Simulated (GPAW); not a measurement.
# BN (R3m): G0W0 on several meshes in GPAW

Wanted: mesh dependence and cost of G0W0 for BN (R3m).

Calculated with GPAW 26.7.0; LDA and many-body steps on it, plane waves.

### Step 1. The starting structure

It takes space group R3m (No. 160, trigonal). Conventional cell: a = 2.502 Å, b = 2.502 Å, c = 10.119 Å, α = 90.00°, β = 90.00°, γ = 120.00°. B has 3 N at 1.44 Å nearest. Nearest to N lie 3 B at 1.44 Å. Farther neighbours and most contacts between anions are not listed.

Structure file:

```
B N
1.0
     1.25112    0.72234    3.37293
    -1.25112    0.72234    3.37293
     0.00000   -1.44467    3.37293
B N
1 1
Direct
  0.99967 0.99967 0.99967
  0.33276 0.33276 0.33276
```

The cell and positions are those that the Materials Project relaxed with its own functionals (PBE, PBE+U or r2SCAN), kept fixed. This is not the form that BN usually takes at ambient conditions.

### Step 2. Empty states on the mesh, 8×8×8 mesh, 225 bands

This step: GPAW 26.7.0; DFT, LDA, plane waves, PAW.

The sums over transitions need many empty states on a uniform mesh; this step solves for them.

Input file run.py:

```python
import json
import numpy as np
from gpaw.mpi import world
from gpaw import GPAW

calc = GPAW('gs.gpw').fixed_density(kpts={'size': (8, 8, 8), 'gamma': True},
    parallel={'domain': 1, 'band': 1},
    txt='nscf.txt')
calc.diagonalize_full_hamiltonian(nbands=225)
calc.write('full.gpw', mode='all')
res = {}
kpts = calc.get_ibz_k_points()
res['kpts'] = kpts
res['eigenvalues'] = [calc.get_eigenvalues(kpt=k) for k in range(len(kpts))]
res['n_electrons'] = calc.get_number_of_electrons()

if world.rank == 0:
    with open('result.json', 'w') as f:
        json.dump(res, f, default=lambda x: x.tolist())
```

Command:

```sh
> mpirun -n 8 gpaw python run.py
```

Numbers of over 12 decimals in the logs are rounded to 6 here.

Output:

```text
Diagonalizing LCAO Hamiltonian
Converting LCAO to pw mode
convergence criteria:
- Maximum integral of absolute [eigenst]ate change: 4e-08 eV^2 / valence electron
maximum number of iterations: 100

SCF iterations
|iter     |     time |      energy | eigst |  dens |
|iter:   1|  |             | +1.67 |       |
|iter:   2|  |             | +0.58 |       |
|iter:   3|  |             | -1.13 |       |
|iter:   4|  |             | -2.69 |       |
|iter:   5|  |             | -4.28 |       |
|iter:   6|  |             | -5.58 |       |
|iter:   7|  |             | -7.00 |       |
|iter:   8|  |             | -7.92c|       |
SCF steps: 8
  __  _  _
 | _ |_)|_||  |
 |__||  | ||/\| - 26.7.0

Input parameters:
  mode=PW(ecut=600.0),
  convergence={'density': 1e-06, 'bands': -3},
  gpts=array([21, 21, 21]),
  kpts=MonkhorstPack(size=(8, 8, 8), gamma=True),
  maxiter=100,
  nbands=11,
  occupations=Occupations(name='fermi-dirac', width=0.001, fixmagmom=False),
  parallel={'domain': 1, 'band': 1},
  xc=XC(name='LDA')
Matrix size: 615x615
# Writing to full.gpw (mode='all')
  [... matrices ...]

timing:  # [seconds]
  Total: 3.637  # ━━━━━━━━━━━━━━━━━━━━━━━━━━━━━━━━━━━━━━━━━━━━━━━━━━━━━━━━━━━
```

The job ended after 8.3 s (8 MPI ranks of AMD EPYC 7B13 (Zen 3), shared host; peak memory 1.6 GiB).

This step gave:

| Quantity | Value |
| --- | --- |
| gap | 4.106 eV |
| k of the valence top | 0.5, 0.125, -0.125 |
| k of the conduction bottom | 0.5, 0.5, 0 |
| least direct gap | 4.809 eV |
| k points computed | 65 |
| lowest point of the top converged band, above the valence top | 285.7637 eV |

On this mesh the gap is 4.106 eV.

### Step 3. 8×8×8

Now the one-shot GW correction: screening in the RPA, then the self-energy of the levels asked for.

This step: G0W0 on LDA, plane waves, PAW.

Input file run.py:

```python
import json
import numpy as np
from gpaw.mpi import world
from gpaw.response.g0w0 import G0W0

gw = G0W0('full.gpw',
    filename='gw',
    kpts=[0, 22, 45, 60],
    bands=(2, 6),
    ecut=180,
    nbands=100,
    integrate_gamma='WS',
    ppa=True)
gw.calculate()
res = {mode: {k: v for k, v in r.items() if k != 'sigma_eskwn'}
       for mode, r in gw.all_results.items()}

if world.rank == 0:
    with open('result.json', 'w') as f:
        json.dump(res, f, default=lambda x: x.tolist())
```

Command:

```sh
> mpirun -n 8 gpaw python run.py
```

Output:

```text
Using integrator: PointIntegrator
FrequencyGridDescriptor(from 0.000+0.000j to 0.000+27.211j eV, 2 points)
Nonperiodic BCs:  [False False False]
Using integrator: PointIntegrator
FrequencyGridDescriptor(from 0.000+0.000j to 0.000+27.211j eV, 2 points)
Nonperiodic BCs:  [False False False]
  ___  _ _ _
 |   || | | |
 | | || | | |
 |__ ||_____|
 |___|

BZ k-points: Symmetries present (total): 6

  [... matrices ...]
512 k-points: 8 x 8 x 8 Monkhorst-Pack grid + [1/16,1/16,1/16]
65 k-points in the irreducible part of the Brillouin zone
       k-points in crystal coordinates                weights
   0:     0.00000000    0.00000000    0.00000000          1/512
   1:     0.12500000    0.00000000   -0.12500000          6/512
   2:     0.12500000    0.00000000    0.00000000          6/512
   3:     0.12500000    0.12500000   -0.12500000          6/512
   4:     0.12500000    0.12500000    0.00000000          6/512
   5:     0.12500000    0.12500000    0.12500000          2/512
   6:     0.25000000   -0.12500000   -0.12500000          6/512
   7:     0.25000000    0.00000000   -0.25000000          6/512
   8:     0.25000000    0.00000000   -0.12500000         12/512
   9:     0.25000000    0.00000000    0.00000000          6/512
          ...
  64:     0.50000000    0.50000000    0.50000000          1/512

Distributing spins, k-points and bands (1 x 4 x 4) over 8 processes
Number of blocks: 1

Quasi particle states:
k-points (IBZ indices): [0, 22, 45, 60]
Band range: (2, 6)
  [... matrices ...]
Computational parameters:
Plane wave cut-off: 180 eV
Number of bands: 100
Coulomb cutoff: None
Broadening: 0.1 eV

fxc modes: GW
Kernel: RPA
Using Godby-Needs plasmon-pole approximation:
  Fitting energy: i*E0, E0 = 1.000 Hartree
Summing all q:

Calculating screened Coulomb potential
No Coulomb truncation
FrequencyGridDescriptor(from 0.000+0.000j to 0.000+27.211j eV, 2 points)
Removing empty qpoint cache files...

Calculating chi0 body with:
    Ground state adapter containing:
    Number of spins: 1
    Number of kpoints: 512
    Number of irreducible kpoints: 65
    Number of completely occupied states: 4
    Number of partially occupied states: 4
    Occupied states memory: 0.565247 M / cpu

    Linear response parametrization:
    q_c: [0.0, 0.0, 0.0]
    Number of frequency points: 2
    Planewave cutoff: 180.0
    Number of bands: 100
    Number of planewaves: 103
    Broadening (eta): 1e-06
    comm.size: 8
    kncomm.size: 8
    blockcomm.size: 1

    Memory estimate of potentially large arrays:
        chi0_wGG: 0.323761 M / cpu
Integrating chi0 body.

Symmetries of q_c:
    Direct symmetries (Uq -> q): 6
    Indirect symmetries (TUq -> q): 6
In total 12 allowed symmetries.

  [... matrices ...]
65 groups of equivalent kpoints. 87.3046875% reduction.

Integral kind: response function
Integrating chi0 head and wings.

Symmetries of q_c:
    Direct symmetries (Uq -> q): 6
    Indirect symmetries (TUq -> q): 6
In total 12 allowed symmetries.

  [... matrices ...]
65 groups of equivalent kpoints. 87.3046875% reduction.

Integral kind: response function wings

Calculating chi0 body with:
    Ground state adapter containing:
    Number of spins: 1
    Number of kpoints: 512
    Number of irreducible kpoints: 65
    Number of completely occupied states: 4
    Number of partially occupied states: 4
    Occupied states memory: 0.565247 M / cpu

[... the further q-points ...]

Results:
f:      Occupation numbers
eps:     KS-eigenvalues [eV]
vxc:     KS vxc [eV]
exx:     Exact exchange [eV]
sigma:   Self-energies [eV]
dsigma:  Self-energy derivatives
Z:       Renormalization factors
qp:      QP-energies [eV]

k-point 0 (0): (0.000, 0.000, 0.000)                GW
band       f     eps     vxc     exx   sigma  dsigma       Z      qp
                                                                   GW
   2   1.000   2.299 -19.383 -23.602   3.015  -0.239   0.807   1.327
   3   1.000   2.299 -19.383 -23.602   3.015  -0.239   0.807   1.327
   4   0.000   8.429  -9.501  -4.834  -3.898  -0.174   0.852   9.084
   5   0.000  15.162 -15.520  -8.203  -5.062  -0.207   0.828  17.030

k-point 1 (22): (0.375, 0.000, -0.375)                GW
band       f     eps     vxc     exx   sigma  dsigma       Z      qp
                                                                   GW
   2   1.000  -2.945 -17.423 -23.553   4.193  -0.278   0.783  -4.461
   3   1.000   3.214 -16.699 -19.887   2.212  -0.247   0.802   2.432
[...]
k-point 2 (45): (0.500, 0.125, -0.125)                GW
band       f     eps     vxc     exx   sigma  dsigma       Z      qp
                                                                   GW
[...]
k-point 3 (60): (0.500, 0.500, 0.000)                GW
band       f     eps     vxc     exx   sigma  dsigma       Z      qp
                                                                   GW
[...]
3   1.000   2.383 -15.922 -19.431   2.396  -0.248   0.801   1.491
   4   0.000   7.679 -11.559  -6.368  -4.021  -0.195   0.837   8.658
   5   0.000  13.479 -14.609  -8.137  -4.965  -0.209   0.827  14.725
```

Elapsed: 5.1 min, on 8 MPI ranks; peak memory 2.4 GiB; 41 min of CPU time.

This step gave:

| Property | Result |
| --- | --- |
| G0W0 gap on the mesh | 5.809 eV |
| least direct G0W0 gap on the computed points | 6.654 eV |
| Z at the valence top | 0.8004 |
| Z at the conduction bottom | 0.8371 |
| starting gap on the mesh | 4.106 eV |
| k of the valence top | 0.5, 0.125, -0.125 |
| k of the conduction bottom | 0.5, 0.5, 0 |

The gap on the mesh goes from 4.11 eV to 5.81 eV, a correction of +1.70 eV.

### Step 4. Empty states on the mesh, 6×6×6 mesh, 110 bands

This step: DFT, LDA, plane waves, PAW.

Input file run.py:

```python
import json
import numpy as np
from gpaw.mpi import world
from gpaw import GPAW

calc = GPAW('gs.gpw').fixed_density(kpts={'size': (6, 6, 6), 'gamma': True},
    parallel={'domain': 1, 'band': 1},
    txt='nscf.txt')
calc.diagonalize_full_hamiltonian(nbands=110)
calc.write('full.gpw', mode='all')
res = {}
kpts = calc.get_ibz_k_points()
res['kpts'] = kpts
res['eigenvalues'] = [calc.get_eigenvalues(kpt=k) for k in range(len(kpts))]
res['n_electrons'] = calc.get_number_of_electrons()

if world.rank == 0:
    with open('result.json', 'w') as f:
        json.dump(res, f, default=lambda x: x.tolist())
```

Command:

```sh
> mpirun -n 8 gpaw python run.py
```

Output:

```text
Diagonalizing LCAO Hamiltonian
Converting LCAO to pw mode
convergence criteria:
- Maximum integral of absolute [eigenst]ate change: 4e-08 eV^2 / valence electron
maximum number of iterations: 100

SCF iterations
|iter     |     time |      energy | eigst |  dens |
|iter:   1|  |             | +1.66 |       |
|iter:   2|  |             | +0.58 |       |
|iter:   3|  |             | -1.13 |       |
|iter:   4|  |             | -2.65 |       |
|iter:   5|  |             | -4.17 |       |
|iter:   6|  |             | -5.53 |       |
|iter:   7|  |             | -6.90 |       |
|iter:   8|  |             | -7.89c|       |
SCF steps: 8
  __  _  _
 | _ |_)|_||  |
 |__||  | ||/\| - 26.7.0

Input parameters:
  mode=PW(ecut=600.0),
  convergence={'density': 1e-06, 'bands': -3},
  gpts=array([21, 21, 21]),
  kpts=MonkhorstPack(size=(6, 6, 6), gamma=True),
  maxiter=100,
  nbands=11,
  occupations=Occupations(name='fermi-dirac', width=0.001, fixmagmom=False),
  parallel={'domain': 1, 'band': 1},
  xc=XC(name='LDA')
Matrix size: 613x613
# Writing to full.gpw (mode='all')
  [... matrices ...]

timing:  # [seconds]
  Total: 1.399  # ━━━━━━━━━━━━━━━━━━━━━━━━━━━━━━━━━━━━━━━━━━━━━━━━━━━━━━━━━━━
```

Run time: 5.5 s. Hardware: 8 MPI ranks; peak memory 1.3 GiB; 42 s of CPU time.

This step gave:

* gap: 4.095 eV
* k of the valence top: 0.3333, 0, -0.3333
* k of the conduction bottom: 0.5, 0.5, 0
* least direct gap: 4.555 eV
* k points computed: 32
* lowest point of the top converged band, above the valence top: 168.8737 eV

On this mesh the gap is 4.095 eV.

### Step 5. 6×6×6

This step: G0W0 on LDA, plane waves, PAW.

Input file run.py:

```python
import json
import numpy as np
from gpaw.mpi import world
from gpaw.response.g0w0 import G0W0

gw = G0W0('full.gpw',
    filename='gw',
    kpts=[0, 7, 28],
    bands=(2, 6),
    ecut=180,
    nbands=100,
    integrate_gamma='WS',
    ppa=True)
gw.calculate()
res = {mode: {k: v for k, v in r.items() if k != 'sigma_eskwn'}
       for mode, r in gw.all_results.items()}

if world.rank == 0:
    with open('result.json', 'w') as f:
        json.dump(res, f, default=lambda x: x.tolist())
```

Command:

```sh
> mpirun -n 8 gpaw python run.py
```

Output:

```text
Using integrator: PointIntegrator
FrequencyGridDescriptor(from 0.000+0.000j to 0.000+27.211j eV, 2 points)
Nonperiodic BCs:  [False False False]
Using integrator: PointIntegrator
FrequencyGridDescriptor(from 0.000+0.000j to 0.000+27.211j eV, 2 points)
Nonperiodic BCs:  [False False False]
  ___  _ _ _
 |   || | | |
 | | || | | |
 |__ ||_____|
 |___|

BZ k-points: Symmetries present (total): 6

  [... matrices ...]
216 k-points: 6 x 6 x 6 Monkhorst-Pack grid + [1/12,1/12,1/12]
32 k-points in the irreducible part of the Brillouin zone
       k-points in crystal coordinates                weights
   0:     0.00000000    0.00000000    0.00000000          1/216
   1:     0.16666667    0.00000000   -0.16666667          6/216
   2:     0.16666667    0.00000000    0.00000000          6/216
[...]
9:     0.33333333    0.00000000    0.00000000          6/216
          ...
  31:     0.50000000    0.50000000    0.50000000          1/216

Distributing spins, k-points and bands (1 x 3 x 4) over 8 processes
Number of blocks: 1

Quasi particle states:
k-points (IBZ indices): [0, 7, 28]
Band range: (2, 6)
  [... matrices ...]
Computational parameters:
Plane wave cut-off: 180 eV
Number of bands: 100
Coulomb cutoff: None
Broadening: 0.1 eV

fxc modes: GW
Kernel: RPA
Using Godby-Needs plasmon-pole approximation:
  Fitting energy: i*E0, E0 = 1.000 Hartree
Summing all q:

Calculating screened Coulomb potential
No Coulomb truncation
FrequencyGridDescriptor(from 0.000+0.000j to 0.000+27.211j eV, 2 points)
Removing empty qpoint cache files...

Calculating chi0 body with:
    Ground state adapter containing:
    Number of spins: 1
    Number of kpoints: 216
    Number of irreducible kpoints: 32
    Number of completely occupied states: 4
[...]
comm.size: 8
    kncomm.size: 8
    blockcomm.size: 1

    Memory estimate of potentially large arrays:
        chi0_wGG: 0.323761 M / cpu
Integrating chi0 body.

Symmetries of q_c:
    Direct symmetries (Uq -> q): 6
    Indirect symmetries (TUq -> q): 6
In total 12 allowed symmetries.

  [... matrices ...]
32 groups of equivalent kpoints. 85.185185% reduction.

Integral kind: response function
Integrating chi0 head and wings.

Symmetries of q_c:
    Direct symmetries (Uq -> q): 6
    Indirect symmetries (TUq -> q): 6
In total 12 allowed symmetries.

  [... matrices ...]
32 groups of equivalent kpoints. 85.185185% reduction.

Integral kind: response function wings

Calculating chi0 body with:
    Ground state adapter containing:
    Number of spins: 1
    Number of kpoints: 216
    Number of irreducible kpoints: 32
    Number of completely occupied states: 4
    Number of partially occupied states: 4
[... the further q-points ...]

Results:
f:      Occupation numbers
eps:     KS-eigenvalues [eV]
vxc:     KS vxc [eV]
exx:     Exact exchange [eV]
sigma:   Self-energies [eV]
dsigma:  Self-energy derivatives
Z:       Renormalization factors
qp:      QP-energies [eV]

k-point 0 (0): (0.000, 0.000, 0.000)                GW
band       f     eps     vxc     exx   sigma  dsigma       Z      qp
                                                                   GW
   2   1.000   2.299 -19.383 -23.609   3.007  -0.239   0.807   1.315
   3   1.000   2.299 -19.383 -23.609   3.007  -0.239   0.807   1.315
   4   0.000   8.429  -9.501  -4.831  -3.902  -0.174   0.852   9.084
[...]
k-point 1 (7): (0.333, 0.000, -0.333)                GW
band       f     eps     vxc     exx   sigma  dsigma       Z      qp
                                                                   GW
[...]
k-point 2 (28): (0.500, 0.500, 0.000)                GW
band       f     eps     vxc     exx   sigma  dsigma       Z      qp
                                                                   GW
[...]
4   0.000   7.679 -11.559  -6.363  -4.019  -0.194   0.837   8.664
   5   0.000  13.479 -14.609  -8.133  -4.958  -0.208   0.828  14.735
```

The job ended after 80 s (8 MPI ranks; peak memory 1.9 GiB).

This step gave:

| Item | Value |
| --- | --- |
| G0W0 gap on the points computed | 5.819 eV |
| least direct G0W0 gap on the computed points | 6.401 eV |
| Z at the valence top | 0.8010 |
| Z at the conduction bottom | 0.8373 |
| starting gap on the mesh | 4.095 eV |
| k of the valence top | 0.3333, 0, -0.3333 |
| k of the conduction bottom | 0.5, 0.5, 0 |

Against G0W0 in GPAW (8×8×8 mesh, 100 bands, screening to 180 eV, Godby-Needs plasmon pole), the gap moves by +0.010 eV.

### Step 6. Side by side

Times are wall times on 8 MPI ranks of AMD EPYC 7B13 (Zen 3), shared host, good to a factor of about two.

| run | mesh | bands | screening cutoff (eV) | DFT gap (eV) | gap on the mesh (eV) | direct (eV) | time |
| --- | --- | --- | --- | --- | --- | --- | --- |
| 8×8×8 | 8×8×8 | 100 | 180 | 4.106 | 5.809 | 6.654 | 5.1 min |
| 6×6×6 | 6×6×6 | 100 | 180 | 4.095 | 5.819 | 6.401 | 80 s |

### Step 7. What came out

```yaml
8x8x8: 5.809 eV
6x6x6: 5.819 eV
known_limits: not at the basis limit
```

**Reading.** 6×6×6: +0.010 eV against 8×8×8, −0.012 eV of it in the start. Bands and cutoff are finite, so the gap is not at the basis limit. The miss can reach some tenths of an eV and take either sign; the mesh is an error of its own. These stock PAW sets were not made for GW. A denser mesh or path gives a starting gap of 4.04 eV: the GW mesh misses a band edge, so its gaps are not the fundamental one.

[Paths, hosts, dates, memory and timing lines, banners, echoed tables and standing remarks are left out of the program output.]

[Logs are printed without paths, hosts, clocks, repeated set-up lines and the standing remarks that a program may print on its own settings, such as how far it seeks lower states.]

[Runs of the session that timed out or met a known fault of the program may be left out.]

[Hosts, paths, dates, database ids (printed as entryN), source tags and the programs' standing remarks are cut or masked in the printed files.]
